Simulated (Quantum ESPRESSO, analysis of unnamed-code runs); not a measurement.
# AlAs (F-43m):H_i (0), modes by finite differences (Quantum ESPRESSO), part 2 of 2

Aim: the highest vibrational modes at H_i in AlAs (F-43m), charge 0, from forces under small displacements. Model: a cell of 54 host atoms with 1 H put in.

Quantum ESPRESSO 7.5; Quantum ESPRESSO plane-wave DFT, PBE, GBRV 1.5 PBE potentials; relaxation and finite-displacement force constants of a defect supercell.

So far: The starting structure; Relaxation.

## 2. Relaxation (continued)

Level of this step: Quantum ESPRESSO plane-wave DFT, PBE, GBRV 1.5 PBE potentials; relaxation of all atoms of a defect supercell at fixed charge in a uniform background (Quantum ESPRESSO).

The steps of the relaxation (22 of 31):

```tsv
step	energy less that of the first step (eV)
0	0.0000
1	-0.3494
3	-0.7071
4	-0.7262
6	-0.7686
7	-0.7892
9	-0.8087
10	-0.8175
11	-0.8287
13	-0.8445
14	-0.8553
16	-0.8683
17	-0.8716
19	-0.8763
20	-0.8785
21	-0.8803
23	-0.8833
24	-0.8845
26	-0.8856
27	-0.8860
29	-0.8864
30	-0.8865
```

The atoms that moved most (Å):

```tsv
atom	dx	dy	dz	length
H55	-0.416	-0.196	0.317	0.559
As28	-0.236	-0.286	0.262	0.454
Al33	0.160	-0.087	0.180	0.256
Al45	-0.071	0.175	-0.041	0.193
Al27	-0.043	-0.175	-0.036	0.184
Al49	0.025	0.037	-0.052	0.069
Al53	0.032	0.034	-0.049	0.067
As34	0.057	0.023	0.004	0.062
```

First to last step the energy falls by 0.887 eV; the largest move, 0.56 Å, is that of H55.

## 3. Displaced atoms

Forces at +u and −u give one row of force constants by a central difference; the threshold is tighter, since small differences of forces are read.

8 atoms, the light atom and those nearest to it (As26, Al27, As28, As32, Al33, As44, Al45 and H55) are moved by ±0.015 Å along x, y and z, one at a time: 48 runs. The first:

Contents of pw.in:

```
&CONTROL
  calculation = 'scf'
  prefix = 'pwscf'
  outdir = './tmp'
  pseudo_dir = './pseudo'
  tprnfor = .true.
  disk_io = 'low'
/
&SYSTEM
  ibrav = 0
  nat = 55
  ntyp = 3
  ecutwfc = 45
  ecutrho = 360
  nbnd = 117
  occupations = 'smearing'
  smearing = 'fd'
  degauss = 0.00073499
  nspin = 2
  starting_magnetization(1) = 0.1667
  starting_magnetization(2) = 0.1
  starting_magnetization(3) = 0.5
  tot_magnetization = 1
  nosym = .true.
/
&ELECTRONS
  conv_thr = 1d-09
  electron_maxstep = 100
  mixing_beta = 0.3
  startingpot = 'file'
  startingwfc = 'file'
/
ATOMIC_SPECIES
Al    26.9815 al_pbe_v1.uspp.F.UPF
As    74.9216 as_pbe_v1.uspp.F.UPF
H      1.0080 h_pbe_v1.4.uspp.F.UPF
CELL_PARAMETERS angstrom
   0.0000000000    8.6006493620    8.6006493620
   8.6006493620    0.0000000000    8.6006493620
   8.6006493620    8.6006493620    0.0000000000
ATOMIC_POSITIONS angstrom
Al     0.0102209874    0.0175347508   -0.0162392280
As     1.4377069090    1.4400730470    1.4292428188
[... 23 atom lines left out ...]
As     4.2885385446    4.2780739053    7.1442197019
Al     5.6719062143    5.6733367156    5.6653753826
As     6.9080609685    6.9072993354    7.4199212152
[... 4 atom lines left out ...]
Al     8.6633750450    5.6730252235    8.6544456908
[... 11 atom lines left out ...]
Al     5.6730625457    8.6606873681    8.6537738417
[... 9 atom lines left out ...]
H      5.9643958867    5.9695646936    8.3613176691
K_POINTS gamma
```

Run with:

```sh
OMP_NUM_THREADS=1 mpirun -n 4 pw.x -in pw.in > pw.out
```

Log:

```text
[shortened: banners, details of potentials and solvers, and blank lines are left out]
[banner, memory and clock lines left out]
     gamma-point specific algorithms are used
     bravais-lattice index     =            0
     lattice parameter (alat)  =      22.9850  a.u.
     unit-cell volume          =    8586.5820 (a.u.)^3
     number of atoms/cell      =           55
     number of atomic types    =            3
     number of electrons       =       217.00 (up: 109.00, down: 108.00)
     number of Kohn-Sham states=          117
     kinetic-energy cutoff     =      45.0000  Ry
     charge density cutoff     =     360.0000  Ry
     scf convergence threshold =      1.0E-09
     mixing beta               =       0.3000
     number of iterations used =            8  plain     mixing
     Exchange-correlation=  SLA  PW   PBX  PBC
                           (   1   4   3   4   0   0   0)
     crystal axes: (cart. coord. in units of alat)
[...]
total energy              =   -1270.59075251 Ry
     estimated scf accuracy    <       0.00581107 Ry
     total magnetization       =     1.00 Bohr mag/cell
[...]
iteration # 10     ecut=    45.00 Ry     beta= 0.30
[...]
k = 0.0000 0.0000 0.0000 ( 21948 PWs)   bands (ev):
    -7.1108  -6.5204  -6.1559  -6.1485  -6.1471  -6.1410  -6.1396  -6.1274
[...]
k = 0.0000 0.0000 0.0000 ( 21948 PWs)   bands (ev):
    -7.0871  -6.4614  -6.1454  -6.1423  -6.1417  -6.1354  -6.1350  -6.1242
[...]
the spin up/dw Fermi energies are     6.0132    5.1316 ev
!    total energy              =   -1270.59155337 Ry
     estimated scf accuracy    <          5.7E-10 Ry
[...]
total magnetization       =     1.00 Bohr mag/cell
     absolute magnetization    =     1.12 Bohr mag/cell
     convergence has been achieved in  10 iterations
     Forces acting on atoms (cartesian axes, Ry/au):
     atom    1 type  1   force =     0.00002101    0.00005971   -0.00029427
[...]
Total force =     0.007106     Total SCF correction =     0.000022
```

Force on H55 when it is itself moved (eV/Å):

```tsv
move	Fx	Fy	Fz
−x	0.0567	0.0328	-0.0369
+x	-0.0552	-0.0462	0.0424
−y	0.0398	0.0493	-0.0367
+y	-0.0392	-0.0619	0.0422
−z	-0.0393	-0.0462	0.0581
+z	0.0400	0.0327	-0.0535
```

## 4. The modes

The force constants among the moved atoms are symmetrised, corrected on the diagonal by the sum over all atoms, weighted by the masses and diagonalised.

Frequencies (cm⁻¹): 60, 116, 116, 147, 152, 152, 183, 185, 185, 190, 190, 200, 304, 313, 313, 329, 329, 329, 339, 339, 341, 543, 544, 1564.

The highest, neighbours within 1.3 cm⁻¹ together:

```tsv
mode (cm⁻¹)	modes	mostly on	share
1564	1	H55	0.99
543	2	H55	0.99
341	1	3 Al atoms	0.93
339	2	3 Al atoms	0.83
329	3	3 Al atoms	0.85
313	2	3 Al atoms	0.92
304	1	3 Al atoms	0.99
```

With one mass changed (modes that lie mostly on that atom and can be followed):

```tsv
atom	new mass (u)	mode (cm⁻¹)	with the new mass (cm⁻¹)	old over new
H55	2.014	1564	1112	1.407
H55	2.014	544	389	1.397
H55	2.014	543	389	1.397
```

## 5. Summary of results

```yaml
atoms_displaced: 8
highest_modes: 1564, 543 (2 modes), 341, 339 (2 modes) cm⁻¹
highest_mode_lies_on: H55, share 0.99
```

The highest mode lies at 1564 cm⁻¹, with a share of 0.99 on H55. In the relaxed cell the nearest neighbours of H55 are As28 at 1.63 Å, As44 at 2.68 Å and As26 at 2.68 Å. Whether the electrons beyond those of H⁺ bind to the hydrogen or fill the cell's lowest conduction state wasn't tested here. A mass of 2.01 u on H55 moves the 1564 cm⁻¹ mode to 1112 cm⁻¹, a ratio of 1.407 against 1.414 for the atom alone on a fixed wall. The host's spectrum isn't part of this session; modes inside it are discrete here only because the other atoms are held. Limits: harmonic modes at zero temperature, one cell at the zone centre, and PBE's own bond lengths, which move frequencies by a few per cent; hydrogen in a bridge or a short hydrogen bond is strongly anharmonic, and modes on the outer displaced atoms depend on the cut.

[Logs are printed without paths, hosts, clocks, repeated set-up lines and the standing remarks that a program may print on its own settings, such as how far it seeks lower states.]

[Hosts, paths, dates, database ids (printed as entryN), source tags and the programs' standing remarks are cut or masked in the printed files.]
